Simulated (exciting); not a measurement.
# Spin-orbit splitting and line positions of the Ba 3d photoemission doublet

Barium shows itself in X-ray photoemission by two 3d lines, one for each value of j of the hole left behind. Anyone fitting the spectrum of a barium compound needs their separation, and their positions about the common centre of gravity help in choosing the energy window. Both are estimated here from a screened hydrogen-like formula, with the screening taken from the computed 3d doublets of the neighbours La and Cs.

| quantity | symbol | value | unit | origin |
| --- | --- | --- | --- | --- |
| principal quantum number | $n$ | 3 | – | label of the shell |
| orbital quantum number | $l$ | 2 | – | label of the shell |
| atomic number of Ba | $Z$ | 56 | – | periodic table |
| atomic number of La | $Z_a$ | 57 | – | periodic table |
| 3d spin-orbit splitting of La from the Dirac core levels of an all-electron ground-state calculation on LaGaO₃ | $\Delta_a$ | 17.2 | eV | computed [1] |
| atomic number of Cs | $Z_b$ | 55 | – | periodic table |
| 3d spin-orbit splitting of Cs from the Dirac core levels of an all-electron ground-state calculation on CsLuS₂ | $\Delta_b$ | 14.3 | eV | computed [1] |

[1] Computed: exciting, all-electron LAPW+lo DFT, LDA, ZORA valence, Dirac core, self-consistent field.

Constants: $hc$ = 1239.8 eV nm; $e^2/4\pi\varepsilon_0$ = 14.4 eV Å; $\mathrm{Ry}$ = 13.606 eV.

The two doublets are differences of core levels from all-electron density-functional calculations in the local density approximation (LDA), with the core treated by the Dirac equation. Starting structures of one or more of the runs used on this page came from the Crystallography Open Database and the Materials Project.

## A student's solution (contains a mistake)

The splitting of a shell is $\Delta=K(Z-\sigma)^4$ with $K=\alpha^2\,\mathrm{Ry}/[n^3l(l+1)]$. The constants are

$$\alpha=\frac{e^2}{4\pi\varepsilon_0\hbar c}=\frac{2\pi\times 14.4\ \text{eV Å}}{1239.8\ \text{eV nm}\times 10\ \text{Å/nm}}=0.007298,$$

$$K=\frac{0.007298^2\times 13.606\ \text{eV}}{3^3\times 2\times 3}=4.473\times10^{-6}\ \text{eV}.$$

La and Cs give the screening:

$$\sigma_a=57-\left(\frac{17.2}{4.473\times10^{-6}}\right)^{1/4}=12.72,\qquad \sigma_b=55-\left(\frac{14.3}{4.473\times10^{-6}}\right)^{1/4}=12.72.$$

They agree, so I use 12.72 for Ba:

$$\Delta=4.473\times10^{-6}\ \text{eV}\times(56-12.72)^4=15.7\ \text{eV}.$$

The spin-orbit constant is therefore $\xi=15.7$ eV. The lines lie at $-\xi l/2=-15.7$ eV for $j=5/2$ and at $+\xi(l+1)/2=23.5$ eV for $j=3/2$, measured in binding energy from the centre of gravity.

## Tutor's comment: two offsets must differ by the splitting

The solution is sound as far as $\Delta$. The next line takes the splitting for the spin-orbit constant. A subtraction shows it: the two lines, as placed, are $23.5+15.7$, or about 39 eV, apart, although their separation had just been found to be 15.7 eV.

Checking the centre of gravity would not have helped. The offsets stand in the ratio $(l+1):l$ whatever the value of $\xi$, so the weighted mean stays at zero even when $\xi$ is wrong.

## From the field near the nucleus to the fourth power

To lowest order in $(v/c)^2$, an electron in a central potential energy $V(r)$ has the coupling

$$H_{so}=\xi\,\mathbf l\cdot\mathbf s,\qquad \xi=\frac{\hbar^2}{2m^2c^2}\left\langle\frac1r\frac{dV}{dr}\right\rangle,$$

with $\mathbf l$ and $\mathbf s$ in units of $\hbar$. First-order perturbation theory uses one radial function for both values of $j$. Then $\mathbf l\cdot\mathbf s$ equals $l/2$ for $j=l+\tfrac12$ and $-(l+1)/2$ for $j=l-\tfrac12$, and the difference is

$$\Delta=\xi\left(l+\tfrac12\right).$$

This is the relation the solution missed.

The second approximation replaces the atomic field by that of a point charge $Z^*=Z-\sigma$, with hydrogen-like functions:

$$\langle r^{-3}\rangle=\frac{Z^{*3}}{a_B^3n^3l(l+\frac12)(l+1)}.$$

With $e^2/4\pi\varepsilon_0a_B=2\,\mathrm{Ry}$ and $\mathrm{Ry}=\alpha^2mc^2/2$ this gives

$$\Delta=\frac{\alpha^2\,\mathrm{Ry}\,Z^{*4}}{n^3l(l+1)}.$$

For this shell $\alpha Z^*$ is about 0.3, so higher relativistic terms are not negligible. Fitting $\sigma$ to Dirac levels absorbs them, and $\sigma$ is then an effective constant rather than a count of screening electrons.

## What the two neighbours fix

In general $\sigma$ drifts with $Z$, and a straight line through the two neighbours allows for this:

$$\sigma(56)=12.72+(12.72-12.72)\times\frac{56-57}{55-57}=12.72.$$

The splitting is again 15.7 eV, the same as with La alone. Since $\delta\Delta/\Delta=-4\,\delta\sigma/Z^*$, the rounding of the input doublets to 0.1 eV leaves each $\sigma$ uncertain by about 0.04. Any drift between Cs and La is hidden below that level.

Ba lies midway between the two, so the linear rule amounts to

$$\Delta^{1/4}=\tfrac12\left(\Delta_a^{1/4}+\Delta_b^{1/4}\right).$$

The prefactor $K$ has dropped out. The estimate is an interpolation between computed doublets, and it inherits whatever error they share.

## The lines of a 3d hole

The corrected constant is

$$\xi=\frac{\Delta}{l+\frac12}=\frac{15.7\ \text{eV}}{2.5}=6.28\ \text{eV}.$$

The electron level with $j=5/2$ lies higher, so its line has the lower binding energy:

$$\delta_+=-\frac{\xi l}{2}=-\frac{6.28\times2}{2}=-6.28\ \text{eV},$$

$$\delta_-=\frac{\xi(l+1)}{2}=\frac{6.28\times3}{2}=9.42\ \text{eV}.$$

Now $9.42+6.28=15.7$ eV, as it must be. The areas follow the number of states, $2j+1$:

$$\frac{I_+}{I_-}=\frac{l+1}{l}=\frac32=1.50.$$

## Against a Dirac core and a measured spectrum

| quantity | estimate | reference | unit | estimate less reference |
| --- | --- | --- | --- | --- |
| splitting, two-element screening, against measurement (Ba 3d3/2 - 3d5/2 core level separation) | 15.7 | 15.1 (a) | eV | +0.60 (+4.0 %) |
| splitting, one-element screening, against the same measurement | 15.7 | 15.1 (a) | eV | +0.60 (+4.0 %) |
| splitting, against the relativistic core of a calculation on BaThO₃ | 15.7 | 15.7 (b) | eV | 0 (+0.0 %) |

(a) Measured: "Magnetic phase transition induced ferroelectric polarization in BaFeF4 with room temperature weak ferromagnetism" (2022, arXiv:2204.10052); XPS, Al K alpha; solid state reaction, slightly Fe deficient; difference of two core-level peak positions; Fe-deficient powder; not quite like for like: off stoichiometric.

(b) Full calculation, as in [1].

The calculation on BaThO₃ is of the same kind as those from which the screening was taken. Its agreement with the estimate shows that the interpolation works and that the change of compound hardly matters. It says nothing about the error common to all three calculations.

The measured separation comes from Al Kα photoemission on a slightly Fe-deficient BaFeF₄ powder (arXiv:2204.10052). The estimate is 0.60 eV too large. Reading two peak positions should cost only 0.1 to 0.2 eV, and a uniform charging shift cancels in their difference. The missing iron is an unlikely cause, because Ba²⁺ has closed shells and its core doublet responds little to its surroundings.

As the interpolation reproduces the Dirac core of Ba, the excess must lie mainly between that kind of calculation and the experiment. Two causes can be weighed:

- **Magnetic interaction between electrons.** A Dirac equation in a local electrostatic and exchange-correlation potential omits the coupling of one electron's spin to the orbital motion of the others. In a closed-shell core this coupling acts as extra screening and reduces the splitting. The sign fits; that it amounts to the few per cent needed is a conjecture.
- **The absent core hole.** Ground-state levels include the screening by the electron that is about to leave. Removing part of it would raise $Z^*$ slightly and widen the doublet. This argument has the wrong sign to explain the excess.

The formula is less safe when $\sigma$ is extrapolated beyond the reference elements. It also fails to describe the spectrum where the core hole couples by exchange to an open shell of the same atom, as in many lanthanides.

## Use in recording and fitting a spectrum

For choosing a scan window the estimate is good enough. The window should reach at least 6.28 eV below the centre of gravity and 9.42 eV above it, with several eV more on each side for line widths and background. An error of 0.6 eV is harmless there.

A fit that holds the separation fixed can bear only about 0.1 to 0.2 eV. With 15.7 eV imposed, part of the excess could appear as a false chemical shift of the stronger line. The estimate should therefore serve as a starting value, with the separation left free within about 1 eV, or be replaced by a separation measured on a clean barium reference. The area ratio of 1.50 is a sound starting constraint, though background subtraction can disturb it by a few per cent.

If the sample also contains cobalt, its 2p doublet falls in the same energy range with a similar separation. The spacing alone then cannot identify barium, and another Ba line is needed.

Measured cost of this study's runs, whether or not they are used above (exciting, SCF, LDA, LAPW, k-mesh 3×3×3), on shared hosts:

| formula | atoms | hardware | wall time |
| --- | --- | --- | --- |
| LaGaO3 | 10 | 2 MPI ranks of Arm Neoverse V2 | 3.7 min |
| CsLuS2 | 4 | 2 MPI ranks of Arm Neoverse V1 | 58 s |
| BaThO3 | 5 | 2 MPI ranks of Arm Neoverse V1 | 93 s |
